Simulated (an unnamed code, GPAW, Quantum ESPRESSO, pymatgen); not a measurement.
## How much do settings and programs move the PBE cell of MnSi (Brownleeite)?

A determination of MnSi (Brownleeite) (doi:10.1017/S0885715600017504, 1991; from the Crystallography Open Database) has the symmetry P2_13 by its coordinates and, in the standard setting, a = 4.5559 Å; the temperature isn't stated. Of 2 other database entries left by a screen for date, conditions and known doubts (one for each paper, copies merged, outliers from papers on other subjects dropped), 2 agree within 0.3 % on the edges; their volumes differ by -0.5 to +0.1 %. An edge of 4.5598 Å at 298 K is reported in arxiv:cond-mat/0702460. The calculations give a static lattice, without the thermal and zero-point expansion that the measured cell holds, so a cell somewhat smaller than measured can be the better one. Before PBE is judged against this, how far do numerical settings and the program move its result?

Main program and level: unnamed code; plane-wave DFT, scalar-relativistic, without spin-orbit coupling; levels PBE, program as each step says.

Most raw output is cut from this account.

### 1. Set-up

Symmetry: P2_13, No. 198, cubic system. The conventional cell has a = 4.556 Å, b = 4.556 Å, c = 4.556 Å, α = 90.00°, β = 90.00°, γ = 90.00°. Nearest to Mn lie 7 Si at 2.30 to 2.52 Å. Nearest to Si lie 7 Mn at 2.30 to 2.52 Å. Farther neighbours are not listed.

### 2. PBE, the base run

The work starts with PBE at the base settings of this series. The cutoff is 420 eV.

input.yaml reads:

```yaml
crystal:
  lattice:
    - [4.5559, 0.0, 0.0]
    - [0.0, 4.5559, 0.0]
    - [0.0, 0.0, 4.5559]
  atoms:
    - { symbol: Mn, position: [0.1395, 0.1395, 0.1395], spin: 4.0 }
    - { symbol: Mn, position: [0.3605, 0.8605, 0.6395], spin: 4.0 }
    - { symbol: Mn, position: [0.6395, 0.3605, 0.8605], spin: 4.0 }
    - { symbol: Mn, position: [0.8605, 0.6395, 0.3605], spin: 4.0 }
    - { symbol: Si, position: [0.8474, 0.8474, 0.8474] }
    - { symbol: Si, position: [0.6526, 0.1526, 0.3474] }
    - { symbol: Si, position: [0.3474, 0.6526, 0.1526] }
    - { symbol: Si, position: [0.1526, 0.3474, 0.6526] }
magnetization:
  spin_polarized: true
kpoints:
  mp_grid: { grid: [7, 7, 7] }
scf:
  occupations: { method: fermi_dirac, width: 0.05 }
hamiltonian:
  xc: pbe
  pseudopotentials: { kind: paw, paw: { folder: soft_1 } }
relax:
  f_tol: 0.01
  max_steps: 60
  cell: { stress_tol: 0.02 }
output:
  forces: true
  stress: true
  write_density: true
  write_potential: true
  elf: true
  volumetric_format: npy
```

Started as:

```bash
dft run input.yaml --threads 4 --pin off --max-ram 16384MiB --backend cpu --events-out ev --progress --plain --runs-dir out
```

The job ended after 46 s (4 threads of Arm Neoverse V1, shared host; peak memory 0.52 GiB; 2.9 min of CPU time).

Step by step:

| step | energy less that of the first step (eV) | largest force component (eV/Å) | pressure (GPa) | volume (Å³) |
| --- | --- | --- | --- | --- |
| 1 | 0.0000 | 0.2419 | -5.60 | 94.56 |
| 2 | -0.0613 | 0.1187 | -1.95 | 92.96 |
| 3 | -0.0742 | 0.0076 | 0.21 | 92.17 |
| 4 | -0.0742 | 0.0013 | 0.01 | 92.25 |
| 5* | -0.0711 | 0.0013 | 0.00 | 92.25 |

Relaxation steps marked * repeat the geometry before them on a plane-wave basis chosen anew for their cell, so energy and pressure can jump there.

The run keeps the 12 symmetry operations that it works with, so distortions that break them were not tested.

| conventional cell, symmetrised | before | after | change |
| --- | --- | --- | --- |
| a (Å) | 4.556 | 4.518 | -0.8 % |
| b (Å) | 4.556 | 4.518 | -0.8 % |
| c (Å) | 4.556 | 4.518 | -0.8 % |
| volume (Å³/atom) | 11.82 | 11.53 | -2.4 % |

The atoms that moved most (Å, as changes of fractional coordinates times the final cell):

| atom | dx | dy | dz | length |
| --- | --- | --- | --- | --- |
| Mn2 | 0.014 | 0.014 | -0.014 | 0.024 |
| Mn3 | -0.014 | 0.014 | 0.014 | 0.024 |
| Mn4 | 0.014 | -0.014 | 0.014 | 0.024 |
| Mn1 | -0.014 | -0.014 | -0.014 | 0.024 |
| Si5 | -0.010 | -0.010 | -0.010 | 0.017 |
| Si6 | 0.010 | 0.010 | -0.010 | 0.017 |
| Si7 | -0.010 | 0.010 | 0.010 | 0.017 |
| Si8 | 0.010 | -0.010 | 0.010 | 0.017 |

Final coordinates:

```cif
data_structure
_symmetry_space_group_name_H-M 'P 1'
_symmetry_Int_Tables_number 1
_cell_length_a 4.5184
_cell_length_b 4.5184
_cell_length_c 4.5184
_cell_angle_alpha 90.000
_cell_angle_beta 90.000
_cell_angle_gamma 90.000
_cell_volume 92.25
loop_
_atom_site_label
_atom_site_type_symbol
_atom_site_fract_x
_atom_site_fract_y
_atom_site_fract_z
_atom_site_occupancy
Mn1 Mn 0.13645 0.13645 0.13645 1
Mn2 Mn 0.36355 0.86355 0.63645 1
Mn3 Mn 0.63645 0.36355 0.86355 1
Mn4 Mn 0.86355 0.63645 0.36355 1
Si5 Si 0.84517 0.84517 0.84517 1
Si6 Si 0.65483 0.15483 0.34517 1
Si7 Si 0.34517 0.65483 0.15483 1
Si8 Si 0.15483 0.34517 0.65483 1
```

Conventional cell: a = 4.5184 Å (-0.82 %); volume 11.531 Å³ an atom; total moment 3.92 μB a primitive cell.

PBE: volume error -2.4 %.

### 3. PBE, cutoff 300 eV

This run takes the base input with another plane-wave cutoff. Stress converges more slowly with the basis than energy does, so cells feel a low cutoff first.

input.yaml, as its differences from that of step 2:

```diff
@@ -30,5 +30,3 @@
   stress: true
-  write_density: true
-  write_potential: true
-  elf: true
-  volumetric_format: npy
+basis:
+  ecutwfc: 300
```

Run time: 71 s. Hardware: 4 threads; peak memory 0.44 GiB.

Conventional cell: a = 4.5189 Å (-0.81 %); volume 11.535 Å³ an atom; total moment 3.90 μB a primitive cell.

PBE, cutoff 300 eV: volume error -2.4 %, against -2.4 % for PBE; the edges move by 0.01 % at most.

### 4. PBE, cutoff 600 eV

input.yaml, as its differences from that of step 3:

```diff
@@ -31,2 +31,2 @@
 basis:
-  ecutwfc: 300
+  ecutwfc: 600
```

The job ended after 69 s (4 threads; peak memory 0.67 GiB; 4.5 min of CPU time).

Conventional cell: a = 4.5180 Å (-0.83 %); volume 11.528 Å³ an atom; total moment 3.92 μB a primitive cell.

PBE, cutoff 600 eV: volume error -2.5 %, against -2.4 % for PBE; the edges move by 0.01 % at most.

### 5. PBE, k-mesh 9×9×9

This run takes the base input with another k-mesh, to see whether the cell has converged in Brillouin-zone sampling.

input.yaml, as its differences from that of step 4:

```diff
@@ -17,3 +17,3 @@
 kpoints:
-  mp_grid: { grid: [7, 7, 7] }
+  mp_grid: { grid: [9, 9, 9] }
 scf:
@@ -30,3 +30 @@
   stress: true
-basis:
-  ecutwfc: 600
```

The job ended after 80 s (4 threads; peak memory 0.65 GiB).

Conventional cell: a = 4.5181 Å (-0.83 %); volume 11.528 Å³ an atom; total moment 3.88 μB a primitive cell.

PBE, k-mesh 9×9×9: volume error -2.5 %, against -2.4 % for PBE; the edges move by 0.01 % at most.

### 6. PBE, smearing 0.01 eV

This run takes the base input with another smearing width, since occupation smearing acts like an electronic temperature.

input.yaml, as its differences from that of step 5:

```diff
@@ -17,5 +17,5 @@
 kpoints:
-  mp_grid: { grid: [9, 9, 9] }
+  mp_grid: { grid: [7, 7, 7] }
 scf:
-  occupations: { method: fermi_dirac, width: 0.05 }
+  occupations: { method: fermi_dirac, width: 0.01 }
 hamiltonian:
```

Run time: 39 s. Hardware: 4 threads; peak memory 0.51 GiB; 2.5 min of CPU time.

Conventional cell: a = 4.5189 Å (-0.81 %); volume 11.535 Å³ an atom; total moment 4.00 μB a primitive cell.

PBE, smearing 0.01 eV: volume error -2.4 %, against -2.4 % for PBE; the edges move by 0.01 % at most.

### 7. PBE (QE, GBRV)

Another program, Quantum ESPRESSO, with other potentials tests how much of the PBE result belongs to the implementation.

pw.in reads:

```
&control
  calculation = 'vc-relax'
  pseudo_dir = './'
  outdir = './tmp'
  disk_io = 'none'
  tstress = .true.
  tprnfor = .true.
  forc_conv_thr = 3.89e-04
  etot_conv_thr = 1.0e-4
  nstep = 60
/
&system
  ibrav = 0
  nat = 8
  ntyp = 2
  ecutwfc = 40
  ecutrho = 240
  occupations = 'smearing'
  smearing = 'fd'
  degauss = 0.00367
  nspin = 2
  starting_magnetization(1) = 0.60
/
&electrons
  conv_thr = 4.0e-08
  mixing_beta = 0.4
  electron_maxstep = 120
/
&ions
/
&cell
  press_conv_thr = 0.15
/
ATOMIC_SPECIES
  Mn 54.938 mn_pbe_v1.5.uspp.F.UPF
  Si 28.085 si_pbe_v1.uspp.F.UPF
CELL_PARAMETERS angstrom
  4.55590000 0.00000000 0.00000000
  0.00000000 4.55590000 0.00000000
  0.00000000 0.00000000 4.55590000
ATOMIC_POSITIONS crystal
  Mn 0.13950000 0.13950000 0.13950000
  Mn 0.36050000 0.86050000 0.63950000
  Mn 0.63950000 0.36050000 0.86050000
  Mn 0.86050000 0.63950000 0.36050000
  Si 0.84740000 0.84740000 0.84740000
  Si 0.65260000 0.15260000 0.34740000
  Si 0.34740000 0.65260000 0.15260000
  Si 0.15260000 0.34740000 0.65260000
K_POINTS automatic
  7 7 7 0 0 0
```

Started as:

```bash
OMP_NUM_THREADS=1 mpirun -n 4 pw.x -nk 4 -in pw.in > pw.x.log
```

Conventional cell: a = 4.5175 Å (-0.84 %); volume 11.524 Å³ an atom; total moment 3.93 μB a primitive cell.

PBE (QE, GBRV): volume error -2.5 %, against -2.4 % for PBE; the edges move by 0.02 % at most.

### 8. Side by side

| run | Δa (%) | ΔV (%) | largest atom shift from the start (Å) | wall time |
| --- | --- | --- | --- | --- |
| PBE | -0.82 | -2.4 | 0.024 | 46 s |
| PBE, cutoff 300 eV | -0.81 | -2.4 | 0.027 | 71 s |
| PBE, cutoff 600 eV | -0.83 | -2.5 | 0.024 | 69 s |
| PBE, k-mesh 9×9×9 | -0.83 | -2.5 | 0.024 | 80 s |
| PBE, smearing 0.01 eV | -0.81 | -2.4 | 0.024 | 39 s |
| PBE (QE, GBRV) | -0.84 | -2.5 | 0.023 | – |

Shifts are changes of fractional coordinates times the final cell. The unnamed code times are on 4 threads of Arm Neoverse V1, shared host.

### 9. What came out

| Quantity | Value |
| --- | --- |
| measured volume | 11.820 Å³ an atom |
| PBE, base settings | 11.531 Å³ an atom (-2.4 %) |
| range over the runs of the table | -2.5 to -2.4 % |

Among the runs of the table, settings and programs move the PBE volume by 0.1 points at most (PBE (QE, GBRV)) and single edges by 0.02 %, against a volume error of -2.4 % in the base run. A denser mesh and a higher cutoff move no edge by more than 0.01 %. Across programs and their potentials the volume differs by -0.1 points (PBE (QE, GBRV)); their own cutoffs and meshes weren't tested, so this compares set-ups and not programs. Thermal and zero-point motion add to the measured volume, from a few tenths of a percent in stiff or open networks to a few percent in soft salts, soft metals and crystals of the lightest elements. A static lattice lacks it, so the fair target lies below the measured volume, by an amount that wasn't calculated. The other entries differ from the reference by up to 0.5 % in volume. All magnetic runs start ferromagnetic and no other order was tried. Where the real compound is an antiferromagnet or a paramagnet, as most 3d oxides, halides and chalcogenides are, the errors mix the functional with the wrong order and are no fair test of it. The series held 20 more runs that this account leaves out, of which 7 used unsound settings on purpose and 1 other didn't finish. Their results may lie outside the ranges given here.

[Logs are printed without paths, hosts, clocks, repeated set-up lines and the standing remarks that a program may print on its own settings, such as how far it seeks lower states.]

[Hosts, paths, dates, database ids (printed as entryN), source tags and the programs' standing remarks are cut or masked in the printed files.]

[Quantum ESPRESSO's closing line is left out.]

[This study's Quantum ESPRESSO runs used version 7.5.]
